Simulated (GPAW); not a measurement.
A computed O K-edge spectrum of one site in a crystal of Ir and O, with its zero at a photon energy of about 524.2 eV (raw 533.1 eV, less 8.8 eV of added terms; LDA puts this hole about 4 eV below PBE, itself good to a few eV). Method: GPAW, LDA, excited-electron core hole (neutral cell) in a small cell, dipole transitions, broadening that rises with energy, without spin-orbit coupling.

Energy from the lowest empty level; intensity scaled to a mean of 1 over the first 20 eV:

```csv
E (eV),intensity
-2.00,0.00
-1.25,0.00
-0.50,0.23
0.25,1.04
1.00,0.87
1.75,0.88
2.50,0.96
3.25,0.78
4.00,0.75
4.75,0.95
5.50,1.08
6.25,0.96
7.00,0.57
7.75,0.63
8.50,0.75
9.25,0.59
10.00,0.87
10.75,1.31
11.50,1.53
12.25,1.86
13.00,2.16
13.75,1.96
14.50,1.50
15.25,1.20
16.00,0.97
16.75,0.71
17.50,0.50
18.25,0.44
19.00,0.49
19.75,0.60
20.50,0.70
21.25,0.79
22.00,0.86
22.75,0.95
23.50,1.02
24.25,1.02
25.00,0.92
25.75,0.74
26.50,0.55
27.25,0.41
28.00,0.32
28.75,0.28
29.50,0.29
30.25,0.34
31.00,0.42
31.75,0.54
```

What surroundings does the absorber have?

A K edge sees empty p states; the first features are O p mixed into the empty d states of the Ir neighbours, and the broad ones above probably into the cations' higher empty bands. It is atom 2 of IrO3 (Pm-3m), with 2 Ir at 1.90 Å (linear, site symmetry 4/mmm). Its main maxima below 24 eV lie at 0.3 eV (1.05), 1.5 eV (0.92), 2.5 eV (0.96), 5.6 eV (1.08), 13.1 eV (2.16) and 23.9 eV (1.03). A near-edge spectrum doesn't fix the structure by itself; it is matched against candidates. The primitive cell holds an odd number of electrons, so a spin-paired run has to come out metallic; that is right for a metal, but some such compounds are magnetic or distorted insulators. The mesh is coarse (0.23 Å⁻¹ between points), so small maxima may be mesh ripples. The structure is a computed Materials Project entry and may be a hypothetical form.

Measured cost of the runs behind these results (GPAW, LDA, IrO3, cutoff 500 eV), all on 4 MPI ranks of Intel Xeon Platinum 8559C (Emerald Rapids), shared host:

| run | atoms | k-mesh | spectrum's k-mesh | empty bands | core hole | wall time |
| --- | --- | --- | --- | --- | --- | --- |
| SCF | 4 | 7×7×7 | – | – | – | 7.8 s |
| core-level spectrum | 16 | 4×4×4 | 5×5×5 | 152 | XCH | 5.8 min |

[Banner, clock and machine lines of the logs are left out without a mark of their own.]

[Logs are printed without paths, hosts, clocks, repeated set-up lines and the standing remarks that a program may print on its own settings, such as how far it seeks lower states.]

[Hosts, paths, dates, database ids (printed as entryN), source tags and the programs' standing remarks are cut or masked in the printed files.]

[Lists of maxima count a maximum above −3 eV only where it reaches 4 % of the highest in the window and stands out from its surroundings by 2 % of it (1.5 % where it reaches 55 %); shoulders and weaker maxima are passed over, and of the rest the first, up to two pre-edge ones and the few strongest are named.]
